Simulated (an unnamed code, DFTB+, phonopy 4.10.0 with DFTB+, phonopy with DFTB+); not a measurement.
# YTe (Fm-3m): a ladder of cost for phonons, part 3 of 3

What does a cheap method lose on the vibrations of YTe (Fm-3m)?

unnamed code; DFT LDA, scalar-relativistic, plane waves, PAW (first level; the others are named where they enter).

So far, highest frequency (cm⁻¹): step 7 (from forces to phonons, DFTB+ GFN1-xTB) 191.

The database entry behind the starting cell differs from later determinations by our own check (0.1 to 0.3 % short, probably kX units), so it need not match the best structure at ambient conditions.

**11. Force constants by phonopy, DFTB+ GFN1-xTB (own cell)**

Level of this step: GFN1-xTB tight binding, periodic (phonopy 4.10.0 with DFTB+).

phonons.py reads:

```python
import numpy as np
import phonopy

ph = phonopy.load('phonopy_disp.yaml', produce_fc=False, is_nac=False)
f = np.load('forces.npy')
ph.forces = f - f.mean(axis=1, keepdims=True)
ph.produce_force_constants()
ph.symmetrize_force_constants()
ph.run_mesh([3, 3, 3], is_gamma_center=True)
m = ph.get_mesh_dict()
for q, w, x in zip(m['qpoints'], m['weights'], m['frequencies']):
    print('q', np.round(q, 4), 'weight', w, 'THz', np.round(x, 3))
ph.run_mesh([15, 15, 15], is_gamma_center=True)
ph.run_thermal_properties(temperatures=[100, 300], cutoff_frequency=0.05)
for t, F, S, C in zip(*ph.thermal_properties.thermal_properties):
    print(f'T {t:.0f} K  F {F:.3f} kJ/mol  S {S:.3f} J/K/mol  Cv {C:.3f} J/K/mol')
```

On the command line:

```
$ python phonons.py
```

What it wrote:

```text
<dir> DeprecationWarning: get_mesh_dict() is deprecated. Use the mesh property to access the Mesh result object; its qpoints, weights, frequencies, eigenvectors, and group_velocities attributes replace the dict keys.
  m = ph.get_mesh_dict()
q [0. 0. 0.] weight 1 THz [0.    0.    0.    4.639 4.639 4.639]
q [0.3333 0.     0.    ] weight 8 THz [2.312 2.312 2.509 3.936 3.936 4.353]
q [0.3333 0.3333 0.    ] weight 6 THz [-0.782 -0.782  2.334  4.326  4.716  4.716]
q [-0.3333  0.3333  0.    ] weight 12 THz [-0.699  2.014  2.456  4.098  4.216  4.765]
T 100 K  F 1.900 kJ/mol  S 36.456 J/K/mol  Cv 36.473 J/K/mol
T 300 K  F -10.637 kJ/mol  S 82.024 J/K/mol  Cv 44.221 J/K/mol
```

Numbers from this step:

```
share of modes beyond 3i cm⁻¹ on the dense interpolated mesh       : 0.0877
lowest frequency on the path                                       : -31.54 cm⁻¹
highest optical zone-centre mode (no LO-TO term)                   : 154.7 cm⁻¹
lowest optical zone-centre mode                                    : 154.7 cm⁻¹
lowest mode on the q mesh (acoustic ones at the zone centre apart) : -26.1 cm⁻¹
```

No LO-TO term; unit eigenvectors of the mass-weighted matrix. Modes at Γ, with each element's share of the kinetic energy:

```
mode  frequency (cm⁻¹)  symmetry  Y %  Te %
   1               0.0       T1u   41    59
   2               0.0       T1u   41    59
   3               0.0       T1u   41    59
   4             154.7       T1u   59    41
   5             154.7       T1u   59    41
   6             154.7       T1u   59    41
```

Frequencies (cm⁻¹) at each irreducible wavevector; negative means imaginary. Frequencies by wavevector:

```
   q (fractions)  star  mode 1  mode 2  mode 3  mode 4  mode 5  mode 6
           0 0 0     1       0       0       0   154.7   154.7   154.7
      0.3333 0 0     8   77.13   77.13   83.69   131.3   131.3   145.2
 0.3333 0.3333 0     6   -26.1   -26.1   77.86   144.3   157.3   157.3
-0.3333 0.3333 0    12  -23.32   67.17   81.94   136.7   140.6   158.9
```

Phonopy, no LO-TO term. Phonon branches along the path, in cm⁻¹:

```
    point  branch 1  branch 2  branch 3  branch 4  branch 5  branch 6
        Γ         0         0         0       155       155       155
  halfway       -21       -21       107       123       156       156
        X       -32       -32        -3       159       159       163
  halfway       -13       -11        16       155       156       162
        U       -20        47        60       146       148       160
jump to K       -20        47        60       146       148       160
  halfway       -22        89        91       124       137       156
        Γ         0         0         0       155       155       155
  halfway        61        61        64       141       141       151
        L       100       100       109       112       112       132
  halfway        53        56       105       118       146       149
        W       -26       -26       106       116       159       159
  halfway       -31       -15        54       147       159       162
        X       -32       -32        -3       159       159       163
```

The phonon branches as a text plot (rows in cm⁻¹):

```
    159 |    **********************                     *********
    151 |****     *     **        ************        **      *
    143 |   *    *        **     ***       ** **     **      *
    135 |    *  *           *   **           ** *****       *
    127 |     **             ****              *   **
    119 |                      *                * **********
    110 |      *              *                  **       *
    102 |     *              ***                ********** *
     94 |       *           *   *              ** **
     86 |    *               *  *             **    *       *
     78 |        *        ***    *           **
     70 |                                    *
     62 |   *     *       **      *         *        *       *
     54 |                *                 *          *
     46 |  *                       *      *                   *
     37 |          *    **
     29 |                           *    *             *
     21 | *         *   *               *               *
     13 |                            **                 *
      5 |                                                      *
     -3 |**          **              ***                        *
    -11 |  ***         **          **                         **
    -19 |     **       * ***    ***                      *  **
    -27 |       *******     ****                          *******
         Γ           X  U|K            Γ         L        W     X
```

The phonon density of states has structure finer than the step of the table below, so its rows give means over 5 cm⁻¹, whole bins alone (the curve runs from -41.3 to 178 cm⁻¹). Peaks (cm⁻¹: height): Te -23.4: 0.0182, 42.8: 0.0214, 60.7: 0.0239, 75.8: 0.0256, 91.0: 0.0291, 103.4: 0.0446, 155.8: 0.0618; Y -23.4: 0.0141, 42.8: 0.0159, 59.3: 0.0171, 75.8: 0.0165, 119.9: 0.0438, 155.8: 0.0830.

Phonopy on the run's constants, 15x15x15 mesh, Gaussian sigma 2.0 cm-1. Phonon density of states against wavenumber; means over each step; values in 1/cm⁻¹/cell:

```
wavenumber (cm⁻¹)       Te        Y
              -35   7.3e-4   5.9e-4
              -30  0.00665  0.00527
              -25   0.0165   0.0128
              -20   0.0171   0.0130
              -15   0.0106  0.00800
              -10  0.00511  0.00379
               -5  0.00275  0.00215
                0  0.00173  0.00127
                5  0.00158  0.00117
               10  0.00440  0.00334
               15  0.00901  0.00690
               20   0.0132   0.0100
               25   0.0120  0.00900
               30  0.00875  0.00643
               35  0.00635  0.00465
               40   0.0153   0.0115
               45   0.0178   0.0131
               50  0.00974  0.00680
               55  0.00857  0.00613
               60   0.0215   0.0153
               65   0.0146  0.00977
               70  0.00905  0.00587
               75   0.0212   0.0137
               80   0.0180   0.0107
               85   0.0128  0.00684
               90   0.0251   0.0123
               95   0.0222  0.00845
              100   0.0293  0.00627
              105   0.0342  0.00419
              110  0.00480  0.00234
              115  0.00200   0.0116
              120  0.00871   0.0366
              125  0.00948   0.0275
              130   0.0149   0.0319
              135   0.0154   0.0293
              140   0.0203   0.0343
              145   0.0251   0.0388
              150   0.0363   0.0522
              155   0.0561   0.0761
              160   0.0286   0.0367
              165  0.00245  0.00302
              170   2.0e-5   2.5e-5
              175        0        0
```

The thermal lines of the log leave the imaginary modes out and are not taken as results.

The top of the spectrum, reached at another wavevector, goes from 185 cm⁻¹ in the first level to 163 cm⁻¹, in a cell 7.3 % larger, which alone would push it that way. An imaginary mode of 26i cm⁻¹ appears.

**12. The two compared: unnamed-code LDA and DFTB+ GFN1-xTB (own cell)**

Modes are paired by rank here, not by symmetry.

Numbers from this step:

| Item | Value |
| --- | --- |
| root-mean-square difference | 29.31 cm⁻¹ |
| largest difference | 62.3 cm⁻¹ |
| root-mean-square difference on the path | 24 cm⁻¹ |
| largest difference on the path | 69.7 cm⁻¹ |

The 12 of 21 modes that differ most. Frequencies side by side:

```
q (reciprocal lattice)  mode  unnamed LDA (cm⁻¹)  DFTB+ GFN1-xTB (own cell) (cm⁻¹)
                 0 0 0     4              183.4                             154.7
                 0 0 0     5              183.4                             154.7
                 0 0 0     6              183.4                             154.7
            0 0 0.3333     4              156.2                             131.3
            0 0 0.3333     5              157.6                             131.3
       0 0.3333 0.3333     1               36.2                             -26.1
       0 0.3333 0.3333     2               36.2                             -26.1
       0 0.3333 0.3333     5              182.4                             157.3
       0 0.3333 0.3333     6              182.4                             157.3
      0 0.3333 -0.3333     1              34.37                            -23.32
      0 0.3333 -0.3333     4                154                             136.7
      0 0.3333 -0.3333     6              179.1                             158.9
```

Lines: unnamed-code LDA. Phonon branches along the path, in cm⁻¹:

```
  point  branch 1  branch 2  branch 3  branch 4  branch 5  branch 6
      Γ         0         0         0       183       183       183
halfway        38        38       111       133       184       184
      X       -35        10        10       178       181       181
halfway       -27        30        34       176       178       178
      U        20        58        66       164       168       178
      K        20        58        66       164       168       178
halfway        41        98       102       147       150       185
      Γ         0         0         0       183       183       183
halfway        69        69        80       167       169       169
      L       116       125       125       129       129       140
halfway        66        73       116       133       165       167
      W        16        16       108       133       179       179
halfway       -21        12        62       165       178       181
      X       -35        10        10       178       181       181
```

The same for DFTB+ GFN1-xTB (own cell):

```
point  branch 1  branch 2  branch 3  branch 4  branch 5  branch 6
    Γ         0         0         0       155       155       155
    X       -32       -32        -3       159       159       163
    U       -20        47        60       146       148       160
    K       -20        47        60       146       148       160
    Γ         0         0         0       155       155       155
    L       100       100       109       112       112       132
    W       -26       -26       106       116       159       159
    X       -32       -32        -3       159       159       163
```

The first set of phonon branches as a text plot (rows in cm⁻¹):

```
    181 |**********************************             *********
    172 |  *       *   ***        **      ***         ***     *
    162 |   *     *      ***     **          *       **      *
    153 |    *   *        ***   **            **    *
    144 |       *            *  *               *****       *
    135 |     **              **                  **********
    126 |                     *                  ***
    117 |                      *                 ******
    107 |     **             ***               **  **  *****
     98 |       *           **  *             **    *
     89 |    *              *    *           **             *
     80 |                 **     *          **       *
     71 |   *    *        **      *        **         *      *
     62 |                *         *       *
     52 |         *      *         *      *            *      *
     43 |  *            *   *****   *    **            **
     34 |    ******    *  **     ** *    *              *      *
     25 | * *      *               *                     *
     16 |  *        * *  *          *** *                 ****  *
      7 | *          *               **                     * ***
     -3 |*                             *
    -12 |                                                    *
    -21 |               *                                     *
    -30 |           ****                                       **
         Γ           X   K             Γ         L        W     X
```

Differences on the mesh leave out the acoustic modes at Γ and count each listed wavevector once.

The largest difference on the solved modes is 62.3 cm⁻¹, 34 % of the first level's highest frequency, between 36 and 26i cm⁻¹ as paired by rank.

**13. Forces on displaced supercells, DFTB+ GFN2-xTB**

Extended tight binding keeps a minimal basis and fitted matrix elements, to save cost against DFT; its parameters were fitted to molecules.

This step: GFN2-xTB tight binding, periodic (DFTB+ 25.1).

forces.py reads:

```python
import os
import numpy as np
from ase.io import read, write
from ase.units import Rydberg
from ase.calculators.dftb import Dftb
from glob import glob

def calculator(label):
    return Dftb(label=label, directory=label, kpts={'size': (4, 4, 4), 'gamma': True}, Hamiltonian_='xTB', Hamiltonian_Method='GFN2-xTB', Hamiltonian_SCCTolerance=1e-8, Hamiltonian_MaxSCCIterations=200, Hamiltonian_Filling='Fermi { Temperature [K] = 1160 }', Hamiltonian_Mixer='Broyden { MixingParameter = 0.1 }')

forces = []
for name in sorted(glob('POSCAR-*')):
    atoms = read(name, format='vasp')
    atoms.calc = calculator(name.replace('POSCAR', 'disp'))
    forces.append(atoms.get_forces())
    print(name, 'energy', round(atoms.get_potential_energy(), 6), 'eV  largest force', round(float(abs(forces[-1]).max()), 5), 'eV/A', flush=True)
np.save('forces.npy', np.array(forces))
```

POSCAR reads:

```
Y  Te
 1.0000000000000000
    -3.0137225511999999    0.0000000000000000    3.0137225511999999
     0.0000000000000000    3.0137225511999999    3.0137225511999999
    -3.0137225511999999    3.0137225511999999    0.0000000000000000
 Y   Te 
   1   1
Direct
  0.4999999999999999  0.4999999999999999  0.4999999999999999
 -0.0000000000000000  0.0000000000000000 -0.0000000000000000
```

displace.py reads:

```python
import phonopy
from phonopy.interface.calculator import read_crystal_structure, write_supercells_with_displacements
cell, info = read_crystal_structure('POSCAR', interface_mode='vasp')
ph = phonopy.Phonopy(cell, supercell_matrix=[3, 3, 3], primitive_matrix='P')
ph.generate_displacements(distance=0.03)
write_supercells_with_displacements('vasp', ph.supercell, ph.supercells_with_displacements)
ph.save('phonopy_disp.yaml')
print(len(ph.supercells_with_displacements), 'displaced supercells of', len(ph.supercell), 'atoms')
```

On the command line:

```
$ python displace.py
$ OMP_NUM_THREADS=2 python forces.py
```

What it wrote:

```text

```

The run was cut off at its time limit.

The time allotted to this level ran out, so this level gives no phonons.

**14. All levels side by side**

Results are set side by side.

No LO-TO term in any row. Ladder, by row:

```
                    level  volume (Å³/atom)  highest (cm⁻¹)  mean of the real modes (cm⁻¹)  deepest imaginary point, path included (cm⁻¹; 0: none)  zero-point energy (eV/cell)  CPU time (s)
              unnamed LDA             27.37           185.4                            117                                                   -34.7                            –         418.1
           DFTB+ GFN1-xTB             27.37           190.6                          125.3                                                     -36                            –             –
DFTB+ GFN1-xTB (own cell)             29.38           163.2                          107.9                                                   -31.5                            –             –
```

The highest mode spans 163.2 to 190.6 cm⁻¹ over the rows.

**15. What came out**

```json
{
 "space group after relaxation": "Fm-3m",
 "volume per atom": "27.4 Å³",
 "highest optical zone-centre mode (no LO-TO term) (first level)": "183.4 cm⁻¹",
 "lowest mode on the q mesh (acoustic ones at the zone centre apart) (first level)": "34.4 cm⁻¹",
 "highest frequency, unnamed-code LDA": "185.4 cm⁻¹",
 "highest frequency, DFTB+ GFN1-xTB": "190.6 cm⁻¹",
 "highest frequency, DFTB+ GFN1-xTB (own cell)": "163.2 cm⁻¹"
}
```

In words: In the first level's cell, DFTB+ GFN1-xTB misses unnamed-code LDA by 13 % of its highest frequency (root mean square). Each in its own relaxed cell, DFTB+ GFN1-xTB misses unnamed-code LDA by 16 % of its highest frequency (root mean square). With unnamed-code LDA, YTe is stable on the wavevectors solved, and its spectrum reaches 185 cm⁻¹. Imaginary modes count as negative numbers here; near zero a small change of the force constants moves a frequency far, so these shares overstate differences in soft modes and another measure could rank the levels otherwise. Where modes are paired by rank, a crossing of modes can hide larger changes than these shares show. No phonons were obtained from DFTB+ GFN2-xTB. Fitted and semiempirical models are trusted only near the systems that they were fitted to. These are harmonic frequencies at zero temperature: anharmonic shifts and linewidths and thermal expansion are left out. Spin-orbit coupling is left out, which can matter for the heavy elements here. In a metal the frequencies hang on the k mesh and the smearing, most of all near Kohn anomalies.

[Host names and launcher messages were left out of these logs when they were recorded.]

[Logs are printed without paths, hosts, clocks, repeated set-up lines and the standing remarks that a program may print on its own settings, such as how far it seeks lower states.]

[Hosts, paths, dates, database ids (printed as entryN), source tags and the programs' standing remarks are cut or masked in the printed files.]
